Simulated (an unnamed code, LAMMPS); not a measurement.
## Glassy 97GeO2-3Na2O (mol %) (93 atoms) in motion

Wanted: a short trajectory of glassy 97GeO2-3Na2O (mol %) (93 atoms) with its pair distributions.

Calculated with the unnamed code; Kohn-Sham DFT, PBE, PAW (set soft_2), plane waves.

## 1. Set-up

The cell holds 93 atoms: 30 Ge, 2 Na and 61 O. Cell: a = 11.329 Å, b = 11.329 Å, c = 11.329 Å, α = 90.0°, β = 90.0°, γ = 90.0°. 93 atoms (30 Ge, 2 Na, 61 O) placed at random at 3.66 g/cm³, melted at 4000 K for 10 ps at fixed volume with the Morse and Coulomb pair potential with partial charges (Pedone, Malavasi, Menziani, Cormack and Segre, J. Phys. Chem. B 110, 11780 (2006)). Quenched from 4000 K to 300 K at 60 K/ps and fixed volume, held 10 ps at zero pressure.

Limits known from the start: The quench rate of 60 K/ps is orders of magnitude faster than experiment, which tends to freeze in extra defects. The network of bonds at the start is that of the classical potential that made the cell, and needn't be the one that DFT or experiment would give. The Brillouin zone is sampled at Γ only, in a cell whose shortest periodic width is 11 Å.

## 2. Making the structure

A classical potential makes the cell.

This step: classical MD, Morse and Coulomb pair potential with partial charges (Pedone, Malavasi, Menziani, Cormack and Segre, J. Phys. Chem. B 110, 11780 (2006)) (LAMMPS 22 Jul 2025 - Update 4).

Input file in.lmp:

```
# melt-quench of Ge30Na2O61
units metal
atom_style charge
boundary p p p
region box block 0 11.3284 0 11.3284 0 11.3284
create_box 3 box
mass 1 72.6300   # Ge
mass 2 22.9898   # Na
mass 3 15.9990   # O
create_atoms 1 random 30 41563 NULL overlap 1.5 maxtry 2000
create_atoms 2 random 2 41570 NULL overlap 1.5 maxtry 2000
create_atoms 3 random 61 41577 NULL overlap 1.5 maxtry 2000
pair_style hybrid/overlay pedone 5.5 coul/long 8.0
pair_coeff * * coul/long
pair_coeff 1 3 pedone 0.158118 2.294230 2.261313 5   # Ge-O
pair_coeff 2 3 pedone 0.023363 1.763867 3.006315 5   # Na-O
pair_coeff 3 3 pedone 0.042395 1.379316 3.618701 22   # O-O
set type 1 charge 2.4
set type 2 charge 0.6
set type 3 charge -1.2
kspace_style pppm 1.0e-4
neigh_modify delay 0 every 1 check yes
thermo_style custom step time temp pe press density
thermo_modify norm yes
timestep 0.002
thermo 100
min_style cg
minimize 1e-4 1e-4 200 2000
reset_timestep 0
velocity all create 4000 41564 mom yes dist gaussian
fix lim all nve/limit 0.05
fix lan all langevin 4000 4000 0.2 41565 zero yes
thermo 500
run 1000 post no
# [... 7 lines left out ...]
fix md all nvt temp 4000 300 0.2
run 30833 post no
unfix md
thermo 1666
fix md all npt temp 300 300 0.2 iso 0 0 2
run 5000 post no
unfix md
write_dump all custom glass.dump id type xs ys zs modify sort id
```

Run with:

```bash
$ lmp -in in.lmp -log none -nocite
```

Numbers of over 12 decimals in the logs are rounded to 6 here.

Output:

```text
LAMMPS (22 Jul 2025 - Update 4)
Created orthogonal box = (0 0 0) to (11.3284 11.3284 11.3284)
Created 30 atoms
Created 2 atoms
Created 61 atoms
PPPM initialization ...
  G vector (1/distance) = 0.37875949
  grid = 12 12 12
  estimated relative force accuracy = 7.2875788e-05
   Step          Time           Temp          PotEng         Press         Density
         0   0              0             -3.7867199      406437.69      3.6559849
        87   0.174          0             -15.896064     -8267.9427      3.6559849
Minimization stats:
  Stopping criterion = energy tolerance
[... 17 lines left out ...]
[... 1 line left out ...]
   Step          Time           Temp          PotEng         Press         Density
[... 12 lines left out ...]
   Step          Time           Temp          PotEng         Press         Density
[... 1 line left out ...]
     38318   76.636         301.79615     -16.092652     -641.60296      3.6416506
     39984   79.968         270.94313     -16.087471      4743.9272      3.6404209
     41650   83.3           310.78153     -16.089088     -3165.9598      3.6506198
     41833   83.666         305.93681     -16.08613      -2952.4163      3.6551902
```

## 3. Dynamics started at 400 K

A Nosé–Hoover thermostat steers the temperature while disturbing the dynamics little. The time step is 1.0 fs.

Input file input.yaml:

```yaml
crystal:
  lattice:
    - [11.32922, 0.0, 0.0]
    - [0.0, 11.32922, 0.0]
    - [0.0, 0.0, 11.32922]
  atoms:
    - { symbol: Ge, position: [0.75246, 0.08085, 0.45913] }
    - { symbol: Ge, position: [0.02045, 0.48333, 0.16926] }
    - { symbol: Ge, position: [0.91233, 0.46008, 0.5244] }
    - { symbol: Ge, position: [0.00532, 0.14949, 0.12531] }
    - { symbol: Ge, position: [0.23824, 0.94917, 0.76081] }
    - { symbol: Ge, position: [0.16097, 0.64463, 0.50325] }
    - { symbol: Ge, position: [0.09074, 0.87239, 0.06678] }
    - { symbol: Ge, position: [0.29134, 0.47361, 0.28378] }
    - { symbol: Ge, position: [0.33457, 0.67501, 0.75071] }
    - { symbol: Ge, position: [0.36703, 0.089, 0.22268] }
    - { symbol: Ge, position: [0.97123, 0.30113, 0.76357] }
    - { symbol: Ge, position: [0.23868, 0.17657, 0.96122] }
    - { symbol: Ge, position: [0.27614, 0.10802, 0.50586] }
    - { symbol: Ge, position: [0.44239, 0.41117, 0.52134] }
    - { symbol: Ge, position: [0.6603, 0.61769, 0.49546] }
    - { symbol: Ge, position: [0.00168, 0.19424, 0.42606] }
    - { symbol: Ge, position: [0.0085, 0.73154, 0.31646] }
    - { symbol: Ge, position: [0.71631, 0.77087, 0.76186] }
    - { symbol: Ge, position: [0.75655, 0.41219, 0.1536] }
    - { symbol: Ge, position: [0.53479, 0.17248, 0.64544] }
    - { symbol: Ge, position: [0.70449, 0.67655, 0.05196] }
    - { symbol: Ge, position: [0.09837, 0.54274, 0.8867] }
    - { symbol: Ge, position: [0.37664, 0.86073, 0.05066] }
    - { symbol: Ge, position: [0.76329, 0.20204, 0.97097] }
    - { symbol: Ge, position: [0.72708, 0.82577, 0.30352] }
    - { symbol: Ge, position: [0.40717, 0.36891, 0.79573] }
    - { symbol: Ge, position: [0.43292, 0.56487, 0.03384] }
    - { symbol: Ge, position: [0.98557, 0.79505, 0.80958] }
    - { symbol: Ge, position: [0.59154, 0.27491, 0.33761] }
    - { symbol: Ge, position: [0.56963, 0.00235, 0.86797] }
    - { symbol: Na, position: [0.64849, 0.50087, 0.7867] }
    - { symbol: Na, position: [0.98952, 0.00731, 0.66959] }
    - { symbol: O, position: [0.00518, 0.17178, 0.27574] }
    - { symbol: O, position: [0.78622, 0.55563, 0.1006] }
    - { symbol: O, position: [0.25424, 0.00032, 0.61724] }
    - { symbol: O, position: [0.65989, 0.39749, 0.26692] }
    - { symbol: O, position: [0.70432, 0.7919, 0.15234] }
    - { symbol: O, position: [0.23865, 0.58346, 0.85846] }
    - { symbol: O, position: [0.23512, 0.06039, 0.86873] }
    - { symbol: O, position: [0.47455, 0.93358, 0.96767] }
    - { symbol: O, position: [0.31508, 0.27925, 0.87311] }
    - { symbol: O, position: [0.53555, 0.3014, 0.73371] }
    - { symbol: O, position: [0.71734, 0.18877, 0.35828] }
    - { symbol: O, position: [0.8732, 0.79141, 0.32048] }
    - { symbol: O, position: [0.53675, 0.53299, 0.50625] }
    - { symbol: O, position: [0.32705, 0.82268, 0.77413] }
    - { symbol: O, position: [0.95134, 0.33474, 0.44725] }
    - { symbol: O, position: [0.89872, 0.09624, 0.48821] }
    - { symbol: O, position: [0.43536, 0.46263, 0.91895] }
    - { symbol: O, position: [0.98703, 0.82714, 0.96286] }
    - { symbol: O, position: [0.49667, 0.07827, 0.75896] }
    - { symbol: O, position: [0.66396, 0.094, 0.93318] }
    - { symbol: O, position: [0.8529, 0.24904, 0.85428] }
    - { symbol: O, position: [0.1045, 0.2175, 0.02568] }
    - { symbol: O, position: [0.15115, 0.42855, 0.22637] }
    - { symbol: O, position: [0.86505, 0.13496, 0.06166] }
    - { symbol: O, position: [0.03882, 0.55301, 0.52895] }
    - { symbol: O, position: [0.24068, 0.5899, 0.37947] }
    - { symbol: O, position: [0.5481, 0.30265, 0.48616] }
    - { symbol: O, position: [0.63704, 0.89428, 0.78854] }
    - { symbol: O, position: [0.36427, 0.39936, 0.39499] }
    - { symbol: O, position: [0.08501, 0.76099, 0.43994] }
    - { symbol: O, position: [0.77852, 0.52063, 0.48491] }
    - { symbol: O, position: [0.31585, 0.14153, 0.09087] }
    - { symbol: O, position: [0.30852, 0.07139, 0.3581] }
    - { symbol: O, position: [0.36384, 0.41894, 0.65362] }
    - { symbol: O, position: [0.72019, 0.70495, 0.89819] }
    - { symbol: O, position: [0.37967, 0.50034, 0.16158] }
    - { symbol: O, position: [0.72005, 0.94966, 0.3872] }
    - { symbol: O, position: [0.65552, 0.71344, 0.37891] }
    - { symbol: O, position: [0.08013, 0.78784, 0.19509] }
    - { symbol: O, position: [0.06514, 0.54454, 0.03743] }
    - { symbol: O, position: [0.04151, 0.18745, 0.7043] }
    - { symbol: O, position: [0.01869, 0.64578, 0.80266] }
    - { symbol: O, position: [0.06432, 0.01298, 0.10483] }
    - { symbol: O, position: [0.25094, 0.66609, 0.61658] }
    - { symbol: O, position: [0.40232, 0.9505, 0.17888] }
    - { symbol: O, position: [0.22717, 0.87246, 0.01523] }
    [... 9 atom lines left out ...]
    - { symbol: O, position: [0.58248, 0.59389, 0.05359] }
    - { symbol: O, position: [0.38006, 0.70608, 0.04094] }
    - { symbol: O, position: [0.69252, 0.69366, 0.62749] }
    - { symbol: O, position: [0.97944, 0.5861, 0.27392] }
    - { symbol: O, position: [0.65989, 0.11046, 0.58168] }
    - { symbol: O, position: [0.90454, 0.38185, 0.15661] }
kpoints:
  mp_grid: { grid: [1, 1, 1] }
hamiltonian:
  xc: pbe
scf:
  occupations: { method: fixed }
output:
  forces: true
  stress: true
md:
  timestep: 1.0
  n_steps: 122
  ensemble: nvt_nose_hoover
  temperature: 400
  initial_velocities: maxwell_boltzmann
  seed: 503
```

Run with:

```bash
$ dft run input.yaml --threads 4 --pin off --max-ram 8192MiB --backend cpu --events-out ev --progress --plain --runs-dir out
```

Output:

```text
Warning: md: disabling space-group detection — thermal motion breaks the input geometry's symmetry, so no spatial operation reduces the k-mesh or symmetrises the density; time reversal is kept, so that k and −k are solved as one point where they differ and the mesh holds both, and exact exchange and, on two spinor components, a DFT+U term hold to it where the run has them: [...]
Warning: output.stress: scf.convergence.dr2_threshold = 9.3e-8 eV (the default of an md: trajectory) is looser than the 9.3e-9 eV advised for a printed stress (1e-10 eV for each atom of the cell: 93). What an SCF threshold leaves in a stress goes as its square root, and in the free energy as the threshold itself, and one threshold admits the most on a small cell: [...]
Engine: dft, x86_64-unknown-linux-gnu
Pseudopotentials: kind: paw
Pseudopotential: Ge, paw, valence charge 14, recommended cutoff 420 eV (normal), Ge.paw
Pseudopotential: Na, paw, valence charge 9, recommended cutoff 420 eV (normal), Na.paw
Pseudopotential: O, paw, valence charge 6, recommended cutoff 420 eV (normal), O.paw
[... 5 lines on functional and potentials left out ...]
Crystal: 93 atoms, lattice volume = 1454.119 Å³
Basis set: ecut = 420 eV, 28425 PW (Γ), exchange–correlation on 160×160×160 points (8 copies of the dense FFT grid, shifted against one another)
Bands: 495, of which v1, the nominal top of the filled ones, is band 402 counted from 1 (401 counted from 0)
Symmetry: 1 space group operations
k-points: 1
[... 7 lines on functional and potentials left out ...]
Initial density: superposition of atomic densities (neutral atoms: chi_scale 0, normalization atom), corrected by the library's trained network
Initial wavefunctions: pseudopotential atomic-orbital guess
Functional: x = pbe(κ = 0.804, μ = 0.219515), c = pbe(β = 0.066725)
SCF iter   1: F=—  HF=-166413.409475 eV  |F-HF|=—  |Δ(HF+E_count)|=         —  Δρ=2.98e-3  dr2=1.69e-1  ethr=1.77e-3  ⟨swp⟩=5.0  Hψ=1669  notcnv=0  defer=91
preconditioner: auto → Resta (q_TF=auto, 2.472 Å⁻¹)  ε∞=2.7  [insulator: Δε(μ)=1.351 eV  Ē_g=21.124 eV  n_scr=364 (ndim 8)  ℏωp=27.5 eV  f_vac=0.274  ε∞_Penn≈2.7]
SCF iter   2: F=—  HF=-166413.388333 eV  |F-HF|=—  |Δ(HF+E_count)|=   2.11e-2  Δρ=1.68e-3  dr2=3.69e-2  ethr=2.10e-5  ⟨swp⟩=2.0  Hψ=723  notcnv=0  defer=91
SCF iter   3: F=—  HF=-166413.385346 eV  |F-HF|=—  |Δ(HF+E_count)|=   2.99e-3  Δρ=7.37e-4  dr2=1.20e-2  ethr=4.59e-6  ⟨swp⟩=3.0  Hψ=594  notcnv=0  defer=91
SCF iter   4: F=—  HF=-166413.384109 eV  |F-HF|=—  |Δ(HF+E_count)|=   1.24e-3  Δρ=3.06e-4  dr2=1.45e-3  ethr=1.49e-6  ⟨swp⟩=3.0  Hψ=663  notcnv=0  defer=91
SCF iter   5: F=—  HF=-166413.384012 eV  |F-HF|=—  |Δ(HF+E_count)|=   9.70e-5  Δρ=1.55e-4  dr2=3.64e-4  ethr=1.81e-7  ⟨swp⟩=2.0  Hψ=676  notcnv=0  defer=91
SCF iter   6: F=—  HF=-166413.384023 eV  |F-HF|=—  |Δ(HF+E_count)|=   1.12e-5  Δρ=5.07e-5  dr2=3.83e-5  ethr=4.53e-8  ⟨swp⟩=2.0  Hψ=596  notcnv=0  defer=90
SCF iter   7: F=—  HF=-166413.381715 eV  |F-HF|=—  |Δ(HF+E_count)|=   2.31e-3  Δρ=2.33e-5  dr2=7.51e-6  ethr=4.76e-9  ⟨swp⟩=2.0  Hψ=759  notcnv=0  defer=90
SCF iter   8: F=—  HF=-166413.381718 eV  |F-HF|=—  |Δ(HF+E_count)|=   3.10e-6  Δρ=9.98e-6  dr2=1.33e-6  ethr=9.34e-10  ⟨swp⟩=2.0  Hψ=670  notcnv=0  defer=90
SCF iter   9: F=—  HF=-166413.381718 eV  |F-HF|=—  |Δ(HF+E_count)|=   3.58e-7  Δρ=3.20e-6  dr2=1.56e-7  ethr=1.66e-10  ⟨swp⟩=2.0  Hψ=678  notcnv=0  defer=90
SCF iter  10: F=-166413.381718 eV  HF=-166413.381718 eV  |F-HF|=1.52e-8  |Δ(HF+E_count)|=   1.12e-7  Δρ=1.27e-6  dr2=2.44e-8  ethr=1.16e-11  ⟨swp⟩=4.0  Hψ=1428  notcnv=0
SCF 1 converged in 10 iterations: F = -166413.381718 eV  dr2 = 2.44e-8
  greatest PAW one-centre occupation: 0.999 electrons in one spin orbital (limit 2), on the Na atom at site 31 (counted from 0), in its partial waves of l = 0
md step     0: t =     0.00 fs  T =   400.0 K  F+E_penalty+E_count = -166413.38171832 eV  E_kin = 4.756768 eV  conserved = -166408.62495036 eV  P_inst = 6.4966 GPa  (10 SCF iters)
[...]
md step     1: t =     1.00 fs  T =   404.8 K  F+E_penalty+E_count = -166413.43894903 eV  E_kin = 4.813780 eV  conserved = -166408.62516807 eV  P_inst = 6.4755 GPa  (8 SCF iters)
[...]
md step     2: t =     2.00 fs  T =   412.9 K  F+E_penalty+E_count = -166413.53535520 eV  E_kin = 4.910057 eV  conserved = -166408.62528234 eV  P_inst = 6.4180 GPa  (8 SCF iters)
md step     3: t =     3.00 fs  T =   424.1 K  F+E_penalty+E_count = -166413.66886732 eV  E_kin = 5.043493 eV  conserved = -166408.62531097 eV  P_inst = 6.3250 GPa  (8 SCF iters)
md step     4: t =     4.00 fs  T =   438.4 K  F+E_penalty+E_count = -166413.83871005 eV  E_kin = 5.213244 eV  conserved = -166408.62529090 eV  P_inst = 6.1968 GPa  (8 SCF iters)
md step     5: t =     5.00 fs  T =   455.7 K  F+E_penalty+E_count = -166414.04484928 eV  E_kin = 5.419182 eV  conserved = -166408.62527249 eV  P_inst = 6.0339 GPa  (4 SCF iters)
md step     6: t =     6.00 fs  T =   476.0 K  F+E_penalty+E_count = -166414.28718905 eV  E_kin = 5.661096 eV  conserved = -166408.62531379 eV  P_inst = 5.8365 GPa  (3 SCF iters)
[...]
md step    10: t =    10.00 fs  T =   583.6 K  F+E_penalty+E_count = -166415.57223728 eV  E_kin = 6.939773 eV  conserved = -166408.62666605 eV  P_inst = 4.7205 GPa  (9 SCF iters)
md step    11: t =    11.00 fs  T =   614.5 K  F+E_penalty+E_count = -166415.94356870 eV  E_kin = 7.307683 eV  conserved = -166408.62730643 eV  P_inst = 4.3685 GPa  (4 SCF iters)
md step    12: t =    12.00 fs  T =   645.5 K  F+E_penalty+E_count = -166416.31621735 eV  E_kin = 7.675887 eV  conserved = -166408.62801933 eV  P_inst = 3.9927 GPa  (4 SCF iters)
md step    13: t =    13.00 fs  T =   675.4 K  F+E_penalty+E_count = -166416.67816566 eV  E_kin = 8.032212 eV  conserved = -166408.62876066 eV  P_inst = 3.5968 GPa  (4 SCF iters)
md step    14: t =    14.00 fs  T =   703.3 K  F+E_penalty+E_count = -166417.01691312 eV  E_kin = 8.364011 eV  conserved = -166408.62947879 eV  P_inst = 3.1848 GPa  (3 SCF iters)
md step    15: t =    15.00 fs  T =   728.1 K  F+E_penalty+E_count = -166417.32034257 eV  E_kin = 8.659037 eV  conserved = -166408.63011596 eV  P_inst = 2.7607 GPa  (4 SCF iters)
md step    16: t =    16.00 fs  T =   748.9 K  F+E_penalty+E_count = -166417.57761648 eV  E_kin = 8.906345 eV  conserved = -166408.63061838 eV  P_inst = 2.3285 GPa  (3 SCF iters)
md step    17: t =    17.00 fs  T =   765.0 K  F+E_penalty+E_count = -166417.78000734 eV  E_kin = 9.097124 eV  conserved = -166408.63094834 eV  P_inst = 1.8919 GPa  (4 SCF iters)
md step    18: t =    18.00 fs  T =   775.8 K  F+E_penalty+E_count = -166417.92158334 eV  E_kin = 9.225405 eV  conserved = -166408.63107883 eV  P_inst = 1.4540 GPa  (4 SCF iters)
md step    19: t =    19.00 fs  T =   781.1 K  F+E_penalty+E_count = -166417.99967620 eV  E_kin = 9.288521 eV  conserved = -166408.63099896 eV  P_inst = 1.0177 GPa  (3 SCF iters)
md step    20: t =    20.00 fs  T =   781.0 K  F+E_penalty+E_count = -166418.01506255 eV  E_kin = 9.287299 eV  conserved = -166408.63071655 eV  P_inst = 0.5848 GPa  (9 SCF iters)
md step    21: t =    21.00 fs  T =   775.8 K  F+E_penalty+E_count = -166417.97182364 eV  E_kin = 9.225906 eV  conserved = -166408.63025748 eV  P_inst = 0.1568 GPa  (4 SCF iters)
md step    22: t =    22.00 fs  T =   766.2 K  F+E_penalty+E_count = -166417.87688977 eV  E_kin = 9.111385 eV  conserved = -166408.62967119 eV  P_inst = -0.2655 GPa  (4 SCF iters)
md step    23: t =    23.00 fs  T =   752.9 K  F+E_penalty+E_count = -166417.73933384 eV  E_kin = 8.952950 eV  conserved = -166408.62901262 eV  P_inst = -0.6818 GPa  (4 SCF iters)
[...]
md step   115: t =   115.00 fs  T =   573.6 K  F+E_penalty+E_count = -166417.66515108 eV  E_kin = 6.820841 eV  conserved = -166408.63036667 eV  P_inst = -1.2749 GPa  (4 SCF iters)
md step   116: t =   116.00 fs  T =   577.6 K  F+E_penalty+E_count = -166417.73443794 eV  E_kin = 6.869134 eV  conserved = -166408.63062879 eV  P_inst = -1.3917 GPa  (3 SCF iters)
md step   117: t =   117.00 fs  T =   579.3 K  F+E_penalty+E_count = -166417.77492195 eV  E_kin = 6.888452 eV  conserved = -166408.63072684 eV  P_inst = -1.4960 GPa  (4 SCF iters)
md step   118: t =   118.00 fs  T =   578.3 K  F+E_penalty+E_count = -166417.78494642 eV  E_kin = 6.877234 eV  conserved = -166408.63064874 eV  P_inst = -1.5863 GPa  (3 SCF iters)
md step   119: t =   119.00 fs  T =   574.9 K  F+E_penalty+E_count = -166417.76576836 eV  E_kin = 6.836825 eV  conserved = -166408.63039971 eV  P_inst = -1.6621 GPa  (3 SCF iters)
md step   120: t =   120.00 fs  T =   569.4 K  F+E_penalty+E_count = -166417.72147778 eV  E_kin = 6.771399 eV  conserved = -166408.62999503 eV  P_inst = -1.7237 GPa  (9 SCF iters)
md step   121: t =   121.00 fs  T =   562.4 K  F+E_penalty+E_count = -166417.65859140 eV  E_kin = 6.687520 eV  conserved = -166408.62947717 eV  P_inst = -1.7719 GPa  (4 SCF iters)
[...]
md step   122: t =   122.00 fs  T =   554.4 K  F+E_penalty+E_count = -166417.58536735 eV  E_kin = 6.593460 eV  conserved = -166408.62890504 eV  P_inst = -1.8085 GPa  (9 SCF iters)
SCF converged after 9 iterations
Free energy (F): -166417.585367 eV
Harris-Foulkes:  -166417.585367 eV  (|F-HF|=1.48e-9)
Internal energy: -166417.585367 eV  (E = F + TS)
E sigma→0 (E₀):  -166417.585367 eV
Fermi energy:    4.378545 eV
--- Per-component energies (eV) ---
  E_band       = -8439.098238
  E_kinetic    = 14202.736804
  E_local      = -124361.823442  (includes V_loc(G=0)·N_el)
  E_nonlocal   = 15913.219067
  E_hartree    = 52721.106163
  E_xc         = -6768.560026
  E_vxc        = -7687.076999  (∫ρ·V_xc dr)
  E_paw        = -70953.111235  (= ΣΔE_a)
  E_vpaw       = -11948.519310  (= ΣTr[D̂ρ^β])
  E_aug_tail   = 0.155714  (compensation charges beyond the density's cutoff)
  E_ewald      = -47171.308412
  E_smearing   = -0.000000  (= −TS)
  E_closure    = 0.000000  (closes the sum)
  Σ components = -166417.585367   (vs F -166417.585367, Δ=0.00e0)
--- Forces (eV/Å), atoms counted from 1 ---
  atom   1  Ge    -1.31406487    -1.77246810     0.81246775
  atom   2  Ge     1.38131779     1.92179464    -1.87920953
  atom   3  Ge    -1.56049125    -2.73606744    -0.50423752
  atom   4  Ge     0.12786276    -0.92921497    -0.11980655
  atom   5  Ge     1.09402658    -2.61649196    -1.28808258
  atom   6  Ge     2.32135935     0.71137836     0.25193009
  atom   7  Ge    -1.86324305     0.19228912     0.38260346
  atom   8  Ge     0.77973664    -1.34756317    -0.64040456
  atom   9  Ge     1.68863741     0.69051657    -0.52811922
  atom  10  Ge    -0.25919447     0.17106514     1.27191614
  atom  11  Ge     0.73169293    -0.53526678    -0.93483799
  atom  12  Ge     0.29843864     0.66258888     0.09399933
  atom  13  Ge    -0.09069954    -0.25652647    -0.07160875
  atom  14  Ge     0.24313433    -0.53978177    -0.00820036
[...]
atom  92  O      0.43514217    -0.06574700     0.73530347
  atom  93  O     -1.73863123    -0.78921196    -0.39750619
  max |Σ_I F_I| component: 9.03e-5 eV/Å
--- Stress (GPa, compression-positive) ---
       -1.785141      -0.600151       1.241273
       -0.600151      -0.665945      -0.858030
        1.241273      -0.858030      -4.443154
  P = ⅓ Tr σ = -2.2981 GPa (-22.981 kbar)
--- MD trajectory: 122 steps, t = 0.0 → 122.0 fs ---
  final state: T = 554.4 K   F+E_penalty+E_count = -166417.58536735 eV   E_kin = 6.593460 eV
  conserved energy: peak-to-peak 6.295e-3 eV (6.769e-5 eV/atom) over 122.0 fs
```

Elapsed: 13 min, on 4 threads of Intel Xeon 6975P-C (Granite Rapids), shared host; peak memory 2.3 GiB; 47 min of CPU time.

The program notes that the SCF threshold is loose for the stress and it switched symmetry off.

(Continued in part 2 of 3.)

[Logs are printed without paths, hosts, clocks, repeated set-up lines and the standing remarks that a program may print on its own settings, such as how far it seeks lower states.]

[Hosts, paths, dates, database ids (printed as entryN), source tags and the programs' standing remarks are cut or masked in the printed files.]
